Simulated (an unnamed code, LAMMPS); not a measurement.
## Structural relaxation of water on graphene, from a frame at 300 K (101 atoms)

Aim: bring water on graphene, from a frame at 300 K (101 atoms) to a nearby minimum of the energy and see what moves.

Program: the unnamed code. Level of theory: Kohn-Sham DFT, PBE+D3(BJ), PAW (set soft_2), plane waves. Results are calculated unless marked as measured.

## (1) The starting structure

The cell holds 101 atoms: 32 C, 23 O and 46 H. Cell: a = 9.840 Å, b = 8.522 Å, c = 19.930 Å, α = 90.0°, β = 90.0°, γ = 90.0°. It derives from C (1 layer(s) of graphene, 4 x 2 rectangular cells, a = 2.46 A). 23 H2O placed at random, at 0.997 g/cm³, on a fixed slab of 1 layer(s) of graphene, 4 x 2 rectangular cells, a = 2.46 Å, under 10 Å of vacuum; overlaps pushed apart, then 10 ps at 400 K with SPC/E water (Berendsen, Grigera and Straatsma, J. Phys. Chem. 91, 6269 (1987)); UFF radii (Rappe et al., J. Am. Chem. Soc. 114, 10024 (1992)) and scaled formal charges on the fixed solid. Snapshot after 20 ps at 300 K and fixed volume. Regions: solid, 32 atoms (32 C); liquid, 69 atoms (23 O and 46 H). Vacuum lies along c.

Limits known from the start: The network of contacts between molecules at the start is that of the classical potential that made the cell.

## (2) Single point at the start

The forces at the start show how far the geometry lies from a minimum of this functional.

input.yaml

```yaml
crystal:
  lattice:
    - [9.84, 0.0, 0.0]
    - [0.0, 8.52169, 0.0]
    - [0.0, 0.0, 19.92991]
  atoms:
    - { symbol: C, position: [0.0, 0.0, 0.0] }
    - { symbol: C, position: [0.125, 0.08333, 0.0] }
    - { symbol: C, position: [0.125, 0.25, 0.0] }
    - { symbol: C, position: [0.0, 0.33334, 0.0] }
    [... 91 atom lines left out ...]
    - { symbol: O, position: [0.27686, 0.45738, 0.18193] }
    - { symbol: H, position: [0.2597, 0.44891, 0.23125] }
    - { symbol: H, position: [0.34418, 0.37566, 0.16806] }
    - { symbol: O, position: [0.12398, 0.08517, 0.45568] }
    - { symbol: H, position: [0.15198, 0.01297, 0.49274] }
    - { symbol: H, position: [0.1322, 0.02951, 0.4117] }
kpoints:
  mp_grid: { grid: [2, 2, 1] }
hamiltonian:
  xc: pbe
  dispersion: d3bj
scf:
  occupations: { method: fermi_dirac, width: 0.05 }
output:
  forces: true
  populations: true
  dos:
    method: { smearing: { sigma: 0.15 } }
    de: 0.1
    projected:
      site_lists:
        C: [C]
        H: [H]
        O: [O]
        solid: [0, 1, 2, 3, 4, 5, 6, 7, 8, 9, 10, 11, 12, 13, 14, 15, 16, 17, 18, 19, 20, 21, 22, 23, 24, 25, 26, 27, 28, 29, 30, 31]
        liquid: [32, 33, 34, 35, 36, 37, 38, 39, 40, 41, 42, 43, 44, 45, 46, 47, 48, 49, 50, 51, 52, 53, 54, 55, 56, 57, 58, 59, 60, 61, 62, 63, 64, 65, 66, 67, 68, 69, 70, 71, 72, 73, 74, 75, 76, 77, 78, 79, 80, 81, 82, 83, 84, 85, 86, 87, 88, 89, 90, 91, 92, 93, 94, 95, 96, 97, 98, 99, 100]
  eigenvalues: true
```

On the command line:

```bash
$ dft run input.yaml --threads 4 --pin off --max-ram 8192MiB --backend cpu --events-out ev --progress --plain --runs-dir out
```

Wall time 63 s (4 threads of Arm Neoverse V2, shared host); peak memory 7 GiB; 4 min of CPU time.

Read from the output:

| Property | Result |
| --- | --- |
| free energy | -21824.0752 eV |
| free energy per atom | -216.0800 eV/atom |
| SCF cycles | 9 |
| r.m.s. force component | 0.4749 eV/Å |
| longest force | 1.576 eV/Å |
| Fermi energy | -0.929 eV |
| spilling of the projection | 0.0109 |

The r.m.s. force component of 0.47 eV/Å sets the starting point.

Length of the force by element:

```csv
element,coordination,atoms,mean length of the force (eV/Å),spread,least,most
C,all,32,0.0431,0.0242,0.0129,0.106
H,all,46,1.05,0.308,0.419,1.54
O,all,23,0.682,0.302,0.249,1.58
```

## (3) Relaxation

With the cell held, the atoms are moved downhill towards a nearby minimum.

input.yaml, the sections that differ from step 2:

```yaml
output:
  forces: true
relax:
  f_tol: 0.05
  max_steps: 112
# crystal, kpoints, hamiltonian, scf: as in step 2
```

Run time: 15 min. Hardware: 4 threads; peak memory 7 GiB.

The steps of the relaxation (22 of 36):

```csv
step,energy less that of the first step (eV),largest force component (eV/Å)
1,0.0000,1.5455
3,-2.4711,1.7099
4,-3.0826,1.1383
6,-3.6313,0.7928
8,-3.9087,0.3649
9,-4.0182,0.3524
11,-4.1828,0.3515
13,-4.3343,0.2528
14,-4.4168,0.1914
16,-4.5078,0.3966
18,-4.5702,0.4286
19,-4.5859,0.6318
21,-4.6378,0.4414
23,-4.6606,1.8623
24,-4.7019,0.3844
26,-4.7631,0.1741
28,-4.8376,0.5824
29,-4.8814,0.5340
31,-4.8376,0.6140
33,-4.9464,0.0758
34,-4.9487,0.0943
36,-4.9502,0.0262
```

Relaxation steps 23, 31 were tried and not accepted.

The atoms that moved most (Å):

```csv
atom,dx,dy,dz,length
H89,-0.894,0.761,-1.967,2.291
O81,-0.046,-0.273,-2.141,2.159
H82,-1.469,-0.049,-1.512,2.109
O87,-1.420,0.772,-1.054,1.929
H47,1.460,1.018,0.600,1.879
H88,-1.238,0.839,-0.973,1.785
H83,-0.065,-0.377,-1.686,1.729
H85,0.169,1.593,0.575,1.702
```

The relaxation changed the energy by -49.0 meV/atom, and atoms moved by 0.85 Å r.m.s., 2.3 Å at most.

## (4) Local order after relaxation

Bonds before and after, by the cutoffs listed below:

```csv
pair,bonds before,bonds after,mean before (Å),mean after (Å),spread before (Å),spread after (Å)
H-O,46,46,1.000,0.993,0.000,0.011
C-C,48,48,1.420,1.420,0.000,0.001
```

Normalised to the volume that the atoms fill. g(r), total and by pair (bins of 0.2 Å):

```csv
r (Å),total,H-H,H-C,H-O,C-C,C-O,O-O
0.90,2.78,0.00,0.00,13.40,0.00,0.00,0.00
1.10,0.99,0.00,0.00,4.78,0.00,0.00,0.00
1.30,0.00,0.00,0.00,0.00,0.00,0.00,0.00
1.50,2.39,2.38,0.00,0.00,18.85,0.00,0.00
1.70,1.07,1.17,0.00,3.96,0.00,0.00,0.00
1.90,0.31,0.30,0.00,1.21,0.00,0.00,0.00
2.10,0.44,2.14,0.00,0.00,0.00,0.00,0.00
2.30,0.57,2.75,0.00,0.00,0.00,0.00,0.00
2.50,1.55,1.23,0.09,0.06,12.50,0.00,0.00
2.70,0.51,0.43,0.12,0.05,0.00,0.00,7.17
2.90,0.92,0.50,0.10,1.12,4.80,0.00,1.32
3.10,0.74,1.08,0.14,2.25,0.00,0.00,0.16
3.30,0.89,1.00,0.25,2.69,0.00,0.36,0.00
3.50,0.83,1.63,0.43,1.43,0.00,0.22,0.75
3.70,1.51,1.85,0.32,1.59,5.40,0.53,1.56
3.90,0.85,1.58,0.38,1.22,0.00,0.51,1.71
4.10,0.80,1.18,0.46,1.21,0.00,0.46,2.00
4.30,1.17,1.23,0.36,1.17,4.20,0.51,1.33
4.50,0.65,1.20,0.32,0.89,0.00,0.30,1.60
4.70,0.67,1.13,0.46,0.82,0.00,0.33,1.54
4.90,0.95,0.89,0.33,1.12,3.16,0.42,1.03
5.10,1.02,1.11,0.53,1.27,2.92,0.36,0.53
5.30,0.74,1.06,0.41,1.43,0.00,0.47,0.76
5.50,0.63,0.92,0.52,0.99,0.00,0.42,0.46
5.70,0.80,1.07,0.50,0.98,1.19,0.49,0.71
5.90,0.64,1.00,0.53,0.78,0.00,0.48,1.06
6.10,0.84,1.02,0.47,0.74,2.01,0.51,1.25
6.30,0.68,0.80,0.55,0.92,0.00,0.57,1.52
```

Bonds by pair of elements; cutoffs follow the first minimum of g(r), held within bounds set by covalent radii, and pairs that aren't listed don't count as bonded:

```csv
pair A-B,cutoff (Å),bonds,mean length (Å),spread (Å),shortest (Å),B about A,A about B
H-O,1.21,46,0.993,0.011,0.97,1,2
C-C,1.82,48,1.42,0.001,1.42,3,3
```

How many atoms have how many bonded neighbours:

```csv
element,mean,1,2,3
C,3,0,0,32
H,1,46,0,0
O,2,0,23,0
```

Bond angles (no mean is given where the spread exceeds 20°):

```csv
angle,count,mean (°),spread (°)
C-C-C,96,120,0.1
H-O-H,23,105,2.5
```

Hydrogen bonds between water molecules (O–O under 3.5 Å, H–O···O angle under 30°):

```csv
hydrogen bonds to other water,molecules
0,0
1,0
2,0
3,10
4,13
```

By these cutoffs all C atoms have 3, all H atoms have 1 and all O atoms have 2 bonded neighbours. The C-C-C angle averages 120° with a spread of 0.1°. The 23 water molecules hold 3.57 hydrogen bonds each to other water on average, with a mean O–O distance of 2.74 Å.

## (5) Single point at the relaxed geometry

The electronic structure is read at the final geometry, in a run of its own.

input.yaml

```yaml
crystal:
  lattice:
    - [9.84, 0.0, 0.0]
    - [0.0, 8.52169, 0.0]
    - [0.0, 0.0, 19.92991]
  atoms:
    - { symbol: C, position: [0.00393, 0.01127, 0.00732] }
    - { symbol: C, position: [0.1289, 0.09463, 0.00731] }
    - { symbol: C, position: [0.12895, 0.26124, 0.00714] }
    - { symbol: C, position: [0.00395, 0.3446, 0.00691] }
    [... 91 atom lines left out ...]
    - { symbol: O, position: [0.25571, 0.47337, 0.17548] }
    - { symbol: H, position: [0.24658, 0.4594, 0.2254] }
    - { symbol: H, position: [0.28954, 0.37132, 0.15992] }
    - { symbol: O, position: [0.20123, 0.09085, 0.43734] }
    - { symbol: H, position: [0.23136, 0.00318, 0.46471] }
    - { symbol: H, position: [0.16402, 0.04288, 0.39513] }
kpoints:
  mp_grid: { grid: [2, 2, 1] }
hamiltonian:
  xc: pbe
  dispersion: d3bj
scf:
  occupations: { method: fermi_dirac, width: 0.05 }
output:
  forces: true
  populations: true
  dos:
    method: { smearing: { sigma: 0.08 } }
    de: 0.1
    projected:
      site_lists:
        C: [C]
        H: [H]
        O: [O]
        solid: [0, 1, 2, 3, 4, 5, 6, 7, 8, 9, 10, 11, 12, 13, 14, 15, 16, 17, 18, 19, 20, 21, 22, 23, 24, 25, 26, 27, 28, 29, 30, 31]
        liquid: [32, 33, 34, 35, 36, 37, 38, 39, 40, 41, 42, 43, 44, 45, 46, 47, 48, 49, 50, 51, 52, 53, 54, 55, 56, 57, 58, 59, 60, 61, 62, 63, 64, 65, 66, 67, 68, 69, 70, 71, 72, 73, 74, 75, 76, 77, 78, 79, 80, 81, 82, 83, 84, 85, 86, 87, 88, 89, 90, 91, 92, 93, 94, 95, 96, 97, 98, 99, 100]
  eigenvalues: true
  write_density: true
  write_potential: true
  volumetric_format: npy
```

Run time: 70 s. Hardware: 4 threads; peak memory 7 GiB; 4.5 min of CPU time.

The program notes that the exchange-correlation potential is rough where the density is thin.

Numbers from this run:

```
free energy                : -21829.0254 eV
free energy per atom       : -216.1290 eV/atom
SCF cycles                 : 9
r.m.s. force component     : 0.00588 eV/Å
longest force              : 0.03464 eV/Å
Fermi energy               : -0.8135 eV
spilling of the projection : 0.01061
```

Löwdin charges by element (they lack the spilled electrons, 0.033 e an atom on average):

```csv
element,coordination,atoms,mean charge (e),spread,least,most
C,all,32,0.0414,0.0078,0.0186,0.0566
H,all,46,0.387,0.0116,0.369,0.427
O,all,23,-0.688,0.014,-0.718,-0.667
```

By region:

```csv
region,atoms,mean length of the force (eV/Å)
solid,32,0.003
liquid,69,0.009
```

Density of states as counts of states in windows of 1 eV (from the Fermi level), total and the larger projections:

```csv
from (eV),to (eV),total,liquid,O p,solid,C p,H s
-10,-9,17.7,10.7,7.6,6.8,5.6,3.2
-9,-8,36.7,32.2,22.8,4.0,3.5,9.4
-8,-7,16.2,2.4,1.7,13.6,12.3,0.7
-7,-6,25.3,10.6,8.1,14.5,14.1,1.3
-6,-5,27.3,16.7,13.6,10.3,10.0,1.4
-5,-4,27.1,17.6,15.3,9.3,9.1,0.7
-4,-3,35.7,27.7,27.5,7.7,7.7,0.1
-3,-2,26.0,18.4,18.3,7.3,7.3,0.1
-2,-1,3.0,0.0,0.0,3.0,3.0,0.0
-1,0,1.1,0.0,0.0,1.1,1.1,0.0
0,1,1.9,0.0,0.0,1.9,1.9,0.0
1,2,4.6,0.0,0.0,4.4,4.4,0.0
2,3,7.0,0.4,0.0,6.3,6.3,0.3
3,4,10.1,3.8,0.3,3.4,3.4,2.7
4,5,12.2,4.2,0.4,2.0,2.0,3.0
```

The curve was stored every 0.10 eV, coarse against its broadening of 0.08 eV, so these counts are rough.

Between -22 and -10 eV lie 96 more states.

The levels nearest the highest filled one (over half full), pooled over k-points and spins:

```csv
level less the highest filled one (eV),occupation
-1.14,2
-1.12,2
-0.416,2
-0.402,2
-0.0157,2
0,2
1.22,0
1.24,0
1.56,0
1.57,0
2.13,0
2.16,0
```

Planar average of the electrostatic potential energy along the normal, with the Fermi level as zero, after a running mean with a triangular window 4 Å wide at its base:

```csv
height (Å),potential energy (eV)
0.0,-8.99
0.6,-7.83
1.2,-3.97
1.6,-1.11
2.2,1.43
2.8,1.60
3.4,0.96
4.0,0.79
4.6,0.71
5.0,0.51
5.6,0.14
6.2,-0.16
6.8,0.10
7.4,0.64
8.0,1.13
8.4,1.46
9.0,1.87
9.6,2.56
10.2,3.38
10.8,4.02
11.4,4.38
11.8,4.47
12.4,4.48
13.0,4.46
13.6,4.44
14.2,4.42
14.8,4.40
15.2,4.38
15.8,4.36
16.4,4.33
17.0,4.28
17.6,3.98
18.2,2.27
18.6,-0.50
19.2,-4.83
19.8,-8.51
```

Mean Löwdin charges: C +0.04, H +0.39, O -0.69 e (they miss 1.1 % of the electrons, so they add up to more than the cell's charge). The potential slopes across the vacuum by 0.038 eV/Å: the slab bears a dipole, and with periodic images along the normal there is no flat vacuum level to read.

## (6) What came out

| Property | Result |
| --- | --- |
| energy change in the relaxation | -49.01 meV/atom |
| r.m.s. displacement | 0.847 Å |
| largest displacement | 2.291 Å |
| free energy per atom | -216.1290 eV/atom |
| r.m.s. force component | 0.00588 eV/Å |
| wall time of the 3 DFT runs | 18 min |

Relaxation lowers the energy by 49.0 meV/atom and moves atoms by 0.85 Å r.m.s.; the r.m.s. force component goes from 0.47 to 0.0059 eV/Å. By the final cutoffs no bond was broken or made. First to last step the energy falls by 4.950 eV; the largest move, 2.29 Å, is that of H89. The H-O bonds change most in mean length: from 1.000 Å (spread 0.000) to 0.993 Å (spread 0.011). With the cutoffs above, all C atoms have 3, all H atoms have 1 and all O atoms have 2 bonded neighbours. The 23 water molecules hold 3.57 hydrogen bonds each to other water on average, with a mean O–O distance of 2.74 Å. No gap is quoted: the bands of a honeycomb sheet meet or nearly meet at one point of the zone, so the spacing of levels depends on whether the mesh holds it and on how the neighbours disturb the sheet.

What to keep in mind: The network of contacts between molecules at the start is that of the classical potential that made the cell; in DFT atoms moved by 0.85 Å r.m.s. The slab bears a dipole and has periodic images along its normal, so a spurious field crosses the vacuum.

[Logs are printed without paths, hosts, clocks, repeated set-up lines and the standing remarks that a program may print on its own settings, such as how far it seeks lower states.]

[Hosts, paths, dates, database ids (printed as entryN), source tags and the programs' standing remarks are cut or masked in the printed files.]
